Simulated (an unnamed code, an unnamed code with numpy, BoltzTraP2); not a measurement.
## What limits the mobility in RbBr

Wanted: Fröhlich constants, polaron energies and a first estimate of mobilities in RbBr.

Program: the unnamed code. Level of theory: DFT LDA, scalar-relativistic, plane waves, PAW. Results are calculated unless marked as measured.

The database entry behind the starting cell differs from later determinations by our own check (about 0.5 % short), so it need not match the best structure at ambient conditions.

## Step 1: Starting point

It takes space group Fm-3m (No. 225, cubic). Conventional cell: a = 6.854 Å, b = 6.854 Å, c = 6.854 Å, α = 90.00°, β = 90.00°, γ = 90.00°. Rb has 6 Br at 3.43 Å nearest. Br has 6 Rb at 3.43 Å nearest. Farther neighbours and most contacts between anions are not listed.

## Step 2: Run at the given cell

The cell keeps its given size, so that the results do not carry the functional's error in volume. Symmetry or small forces leave the ions in place.

Contents of input.yaml:

```yaml
crystal:
  lattice:
    - [0.0, 3.427, 3.427]
    - [3.427, 0.0, 3.427]
    - [3.427, 3.427, 0.0]
  atoms:
    - { symbol: Rb, position: [0.0, 0.0, 0.0] }
    - { symbol: Br, position: [0.5, 0.5, 0.5] }
kpoints:
  mp_grid: { grid: [6, 6, 6] }
hamiltonian:
  xc: lda
scf:
  occupations: { method: gaussian, width: 0.02 }
output:
  forces: true
  stress: true
  eigenvalues: true
  populations: true
```

Launch:

```bash
$ dft run input.yaml --threads 2 --pin off --max-ram 5120MiB --backend cpu --events-out ev --progress --plain --runs-dir out
```

Numbers of over 12 decimals in the logs are rounded to 6 here.

Log:

```text
Engine: dft, aarch64-unknown-linux-gnu
Pseudopotentials: kind: paw
Pseudopotential: Rb, paw, valence charge 9, recommended cutoff 420 eV (normal), Rb.paw
Pseudopotential: Br, paw, valence charge 7, recommended cutoff 420 eV (normal), Br.paw
Functional definition: SPW92
  exchange = slater_x
  correlation = pw_c
Crystal: 2 atoms, lattice volume = 80.496 Å³
Basis set: ecut = 420 eV, 1591 PW (Γ)
[...]
k-point 1: bands = [... 4 lower, -7.4840, 0.5949, 0.8281, 0.8281, 5.5433, 7.8069, 8.2999, 8.2999]
  k-point 2: bands = [... 4 lower, -7.4644, 0.0837, 0.6427, 0.6427, 6.8150, 7.9354, 9.2207, 9.2207]
  k-point 15: bands = [... 4 lower, -7.5017, 0.4875, 0.4917, 0.6497, 6.9434, 8.4790, 8.6037, 9.6358]
--- Löwdin populations: 2 sites ---
  site symbol       q [e]
     0     Rb      8.2882
     1     Br      7.6511
  spilling = 0.003797 (of n_electrons = 16.000000)
[key lines of the parts left out:]
SCF converged after 6 iterations
Free energy (F): -5868.100143 eV
Fermi energy:    2.902536 eV
P = ⅓ Tr σ = -1.2296 GPa (-12.296 kbar)
```

Elapsed: 0.66 s, on 2 threads of Arm Neoverse V2, shared host; peak memory 0.29 GiB; 1.2 s of CPU time.

This step gave:

| Quantity | Value |
| --- | --- |
| free energy | -5868.1001 eV |
| pressure | -1.230 GPa |
| energy per atom | -2934.0501 eV |
| volume per atom | 40.25 Å³ |
| VBM k | 0, 0, 0 |
| CBM k | 0, 0, 0 |
| gap on the ground-state mesh | 3.950 eV |
| direct gap on the ground-state mesh | 3.950 eV |

At this level the gap is 3.95 eV on the k-mesh of the self-consistent run, which can miss the band edges.

## Step 3: Curvature at the band edges

Central differences along 13 directions give the curvature at each extremum. Two step lengths are used, which the caption names.

input.yaml, the sections that differ from step 2:

```yaml
scf:
  occupations: { method: gaussian, width: 0.01 }
  n_extra_bands: 8
output:
  eigenvalues: true
  eigenstates:
    kpoints:
      - [0.0, 0.0, 0.0]
      - [0.0, 0.004363392, 0.004363392]
      - [0.004363392, 0.0, 0.004363392]
      - [0.004363392, 0.004363392, 0.0]
      - [0.003085384, 0.003085384, 0.006170768]
      - [-0.003085384, 0.003085384, 0.0]
      - [0.003085384, 0.006170768, 0.003085384]
      - [-0.003085384, 0.0, 0.003085384]
      [... 98 more points cut here ...]
checkpoint:
  read: start.run
  write: ck
  compress: false
  write_wavefunctions: false
  write_every: 100000
# crystal, kpoints, hamiltonian: as in step 2
```

Log:

```text
[...]
Crystal: 2 atoms, lattice volume = 80.496 Å³
Basis set: ecut = 420 eV, 1591 PW (Γ)
Bands: 16, of which v1, the nominal top of the filled ones, is band 8 counted from 1 (7 counted from 0)
Symmetry: 48 space group operations
[...]
k-points: 16 of 216
[...]
--- Band table (eV; the first three rows and the last of 16) ---
  k-point 0: bands = [... 4 lower, -7.4939, 0.9277, 0.9277, 0.9277, 4.8773, 7.9691, 7.9691, 7.9691, ... 4 higher]
  k-point 1: bands = [... 4 lower, -7.4840, 0.5949, 0.8281, 0.8281, 5.5433, 7.8069, 8.2999, 8.2999, ... 4 higher]
  k-point 2: bands = [... 4 lower, -7.4644, 0.0837, 0.6427, 0.6427, 6.8150, 7.9354, 9.2207, 9.2207, ... 4 higher]
  k-point 15: bands = [... 4 lower, -7.5017, 0.4875, 0.4917, 0.6497, 6.9434, 8.4790, 8.6037, 9.6358, ... 4 higher]
[key lines of the parts left out:]
SCF converged after 2 iterations
Free energy (F): -5868.100143 eV
Fermi energy:    2.902494 eV
```

Run time: 3.8 s. Hardware: 2 threads; peak memory 0.32 GiB; 7 s of CPU time.

This step gave:

```yaml
gap: 3.950 eV
least_direct_gap_at_the_extrema: 3.950 eV
```

Principal masses from central differences at 0.008 and 0.03 1/Å; none where several bands meet, where no mass tensor could be fitted or where the gap at the point is too small for a parabola. Band extrema:

```tsv
band	point	k1	k2	k3	valleys in the zone	degeneracy	E - E_VBM (eV)	direct gap there (eV)	m1 (m_e)	m2 (m_e)	m3 (m_e)	DOS mass of one valley (m_e)	conductivity mass (m_e)	non-parabolicity (1/eV)
conduction	Γ	0	0	0	1	1	3.95	3.95	0.352	0.352	0.352	0.352	0.352	-
valence	Γ	0	0	0	1	3	0	3.95	-	-	-	-	-	-
```

The refined gap is 3.950 eV, within a few meV of the value on the ground-state mesh. The valence top is threefold here, which spin–orbit coupling would split.

## Step 4: Deformation potentials

Levels of different cells share no zero. Differences between bands need none; single edges are taken against the potential at the nuclei and a deep semicore band.

This step: DFT LDA, scalar-relativistic, plane waves, PAW (unnamed code with numpy post-processing).

Numbers from this step:

| Property | Result |
| --- | --- |
| bulk modulus | 11.7 GPa |
| conduction volume potential | -0.303 eV, from the deepest semicore band |
| valence volume potential | 2.078 eV, from the deepest semicore band |
| C11 | 28.8 GPa |
| C12 | 3.1 GPa |
| C44 | 4.6 GPa |
| shear deformation potential b | -0.384 eV (Bir-Pikus, valence band at Γ) |
| shear deformation potential d | -0.928 eV (Bir-Pikus, valence band at Γ) |
| effective acoustic potentials | 0.3, 2.44 eV, electrons and holes, as the scattering model takes them: the volume part, with a shear part where a uniaxial potential or b and d were obtained; below cubic symmetry the r.m.s. over the strain directions that were run, each counted once |
| volume deformation potential of the gap | -2.381 eV, dE_gap/dlnV |
| pressure coefficient of the gap | 203.3 meV/GPa |

Central differences at +-0.005; hydro per unit volume strain; trig: xy = yz = xz; mean over a degenerate set; potential at the nuclei: smooth potential under a Gaussian of 0.2 Å, mean over atoms; neither reference gives absolute potentials. Deformation, by row:

```tsv
strain	band	point	kx (Å⁻¹)	ky (Å⁻¹)	kz (Å⁻¹)	dE/d(strain), from the electrostatic potential at the nuclei (eV)	the same from the deepest semicore band (eV)	lowest branch less the mean (eV)	highest branch less the mean (eV)
hydro	conduction	Γ	0	0	0	-1.351	-0.303	-	-
hydro	valence	Γ	0	0	0	1.031	2.078	0	0
zz	conduction	Γ	0	0	0	-1.351	-0.303	-	-
zz	valence	Γ	0	0	0	1.028	2.077	-0.769	0.384
trig	conduction	Γ	0	0	0	0.002	0	-	-
trig	valence	Γ	0	0	0	0.007	0.004	-3.213	1.607
```

One per cent more volume, by uniform scaling, moves the gap of 3.95 eV by -24 meV.

## Step 5: Zone-centre phonons and dielectric response

Polar scattering is set by the two dielectric constants and the longitudinal optical modes, which linear response at the zone centre gives.

This step: DFT LDA, scalar-relativistic, plane waves, PAW (unnamed code).

input.yaml, the sections that differ from step 3:

```yaml
scf:
  occupations: { method: fixed }
output:
  eigenvalues: true
phonons:
  method: dfpt
  dielectric: true
  rigid_motions: translations
# crystal, kpoints, hamiltonian: as in step 3
# checkpoint: removed
```

Log:

```text
[...]
Crystal: 2 atoms, lattice volume = 80.496 Å³
Basis set: ecut = 420 eV, 1591 PW (Γ), exchange–correlation on 72×72×72 points (8 copies of the dense FFT grid, shifted against one another)
Bands: 12, of which v1, the nominal top of the filled ones, is band 8 counted from 1 (7 counted from 0)
[... 1 set-up line as in the run before ...]
k-points: 30 of 216 (irreducible under 8 space group operations, time reversal used)
[...]
optical modes at Γ + LO–TO along q̂ = [1.0000, 0.0000, 0.0000]:
      ω (cm⁻¹)  modes    IR ((D/Å)²/amu)
[...]
optical modes at Γ + LO–TO along q̂ = [0.0000, 1.0000, 0.0000]:
      ω (cm⁻¹)  modes    IR ((D/Å)²/amu)
         80.62      2             1.4840
        118.36      1             0.7420
  optical modes at Γ + LO–TO along q̂ = [0.0000, 0.0000, 1.0000]:
      ω (cm⁻¹)  modes    IR ((D/Å)²/amu)
         80.62      2             1.4840
        118.36      1             0.7420
[key lines of the parts left out:]
SCF converged after 7 iterations
Free energy (F): -5868.100143 eV
Fermi energy:    0.927658 eV
```

Wall time 12 s (2 threads); peak memory 0.43 GiB; 23 s of CPU time.

This step gave:

* Γ frequencies: 0, 0, 0, 80.62, 80.62, 80.62 cm⁻¹ (negative: imaginary), no LO-TO term
* point group: m-3m

ε∞:

```
2.62 0.00 0.00
0.00 2.62 0.00
0.00 0.00 2.62
```

ε₀ (ions relaxed, fixed cell):

```
5.64 0.00 0.00
0.00 5.64 0.00
0.00 0.00 5.64
```

Born charge (rows field, columns displacement) (e), principal values of the symmetric part by kind of site:

```tsv
atom	atoms with these values	low	middle	high	mean
Rb1	1	1.15	1.15	1.15	1.15
Br2	1	-1.15	-1.15	-1.15	-1.15
```

In full for Rb1:

```
1.15 0.00 0.00
0.00 1.15 0.00
0.00 0.00 1.15
```

Transverse modes. Infrared lines, with heights relative to the strongest:

```tsv
position (cm⁻¹)	label	IR intensity ((D/A)^2/amu), degenerate modes summed, relative
81	T1u	100
```

No LO-TO term; unit eigenvectors of the mass-weighted matrix. The modes at Γ (shares of kinetic energy by element, %):

```tsv
mode	frequency (cm⁻¹)	symmetry	Rb %	Br %
1	0.0	T1u	52	48
2	0.0	T1u	52	48
3	0.0	T1u	52	48
4	80.6	T1u	48	52
5	80.6	T1u	48	52
6	80.6	T1u	48	52
```

Displacements in mode 6 (80.6 cm⁻¹), the largest set to 1:
```
Rb1  0.00 -0.93  0.62
Br2  0.00  1.00 -0.66
```

The ions raise the dielectric constant from 2.62 to 5.64, as means over the axes. At Γ itself the modes leave out the LO-TO term; with it the longitudinal polar modes lie above their transverse partners.

## Step 6: Polaron and mobility models

The masses and dielectric data now enter closed formulas: Feynman's polaron for polar coupling.

This step: DFT LDA, scalar-relativistic, plane waves, PAW (unnamed code with numpy post-processing).

Isotropic Froehlich model, one effective LO mode; binding, v, w, mass and radius near 0 K, while the mobility takes v and w at 300 K. Polarons, by row:

```tsv
carrier	Froehlich alpha	alpha hw (meV)	Feynman binding energy (meV)	v	w	model mass v²/w² (band masses)	radius (Å)	Hellwarth mobility at 300 K (cm²/Vs)
electron	3.7	54.3	57.7	3.55	2.37	2.24	33.6	18.8
hole	10.9	159	228	15.1	1.16	170	4.13	0.147
```

Polar modes alone. Table of electron mobility, Hellwarth polaron by temperature:

```tsv
temperature (K)	electron mobility, Hellwarth polaron (cm²/Vs)
100	37.2
150	26.2
200	22.3
300	18.8
400	17
500	15.8
700	14.1
```

Polar modes alone. The hole mobility, Hellwarth polaron by temperature:

```tsv
temperature (K)	hole mobility, Hellwarth polaron (cm²/Vs)
100	0.39
150	0.164
200	0.134
300	0.147
400	0.173
500	0.196
700	0.225
```

Formulas: α = (e²/4πε₀ħ)(1/ε∞ − 1/ε₀)√(m/2ħω) with the density-of-states mass of one valley; Feynman's variational v and w at temperature (Ōsaka), with Hellwarth's mobility on the conductivity mass; acoustic rate ∝ D² kT g(E)/C; Brooks–Herring impurities; elastic rates added at each energy, and the polar term solved with its in-scattering on Rode's ladder of energies E ± ħω; hydrogenic level 13.6 eV · m/ε₀² on the conductivity mass.

The models took:

| Quantity | Value |
| --- | --- |
| masses from | DFT LDA, scalar-relativistic, plane waves, PAW  |
| coupling from | DFT LDA, scalar-relativistic, plane waves, PAW  |
| ε∞ | 2.618  |
| ε static | 5.643  |
| LO energy | 14.67 meV, effective (Hellwarth-Biaggio B) |
| longitudinal modulus | 22.3 GPa |
| potential reference | deepest semicore band  |
| electron DOS mass | 0.352 m_e, one valley and band |
| electron conductivity mass | 0.352 m_e |
| electron valleys or bands | 1  |
| hole DOS mass | 3.03 m_e, one valley and band |
| hole conductivity mass | 2.79 m_e |
| hole valleys or bands | 3  |

## Step 7: Outcome

| Property | Result |
| --- | --- |
| electron polaron | α = 3.7, binding 57.7 meV, Hellwarth mobility (polar modes) 18.8 cm²/Vs at 300 K |
| hole polaron | α = 10.9, binding 228 meV, Hellwarth mobility (polar modes) 0.147 cm²/Vs at 300 K |

**Reading.** The electron couples with intermediate strength. The hole couples strongly (α over 6): the continuum model fails near the lattice spacing, and a small polaron is likely. No relaxation-time mobility is given for the electron: its polar coupling is too strong for a scattering picture. No relaxation-time mobility is given for the hole: its polar coupling is too strong for a scattering picture. The continuum model cannot tell whether a carrier traps itself on a few atoms, as holes do in many halides and oxides. The polaron radius of the hole lies under the size of the cell, where the continuum picture fails. These are closed-form models on parabolic, isotropic bands, good for trends. They leave out intervalley, optical deformation and piezoelectric scattering, so where polar coupling is weak the mobilities can be several times too high, for holes up to ten times. Semilocal functionals usually give gaps that are too small, and light masses that are too light along with them. Spin–orbit coupling is left out, which can shift and split bands of the heavier elements. The cell is held at the given size, where this functional leaves a pressure of -1.2 GPa; gaps, masses and elastic constants belong to that cell.

[Launcher and loader lines and one remark on files are left out of these logs.]

[Logs are printed without paths, hosts, clocks, repeated set-up lines and the standing remarks that a program may print on its own settings, such as how far it seeks lower states.]

[Hosts, paths, dates, database ids (printed as entryN), source tags and the programs' standing remarks are cut or masked in the printed files.]
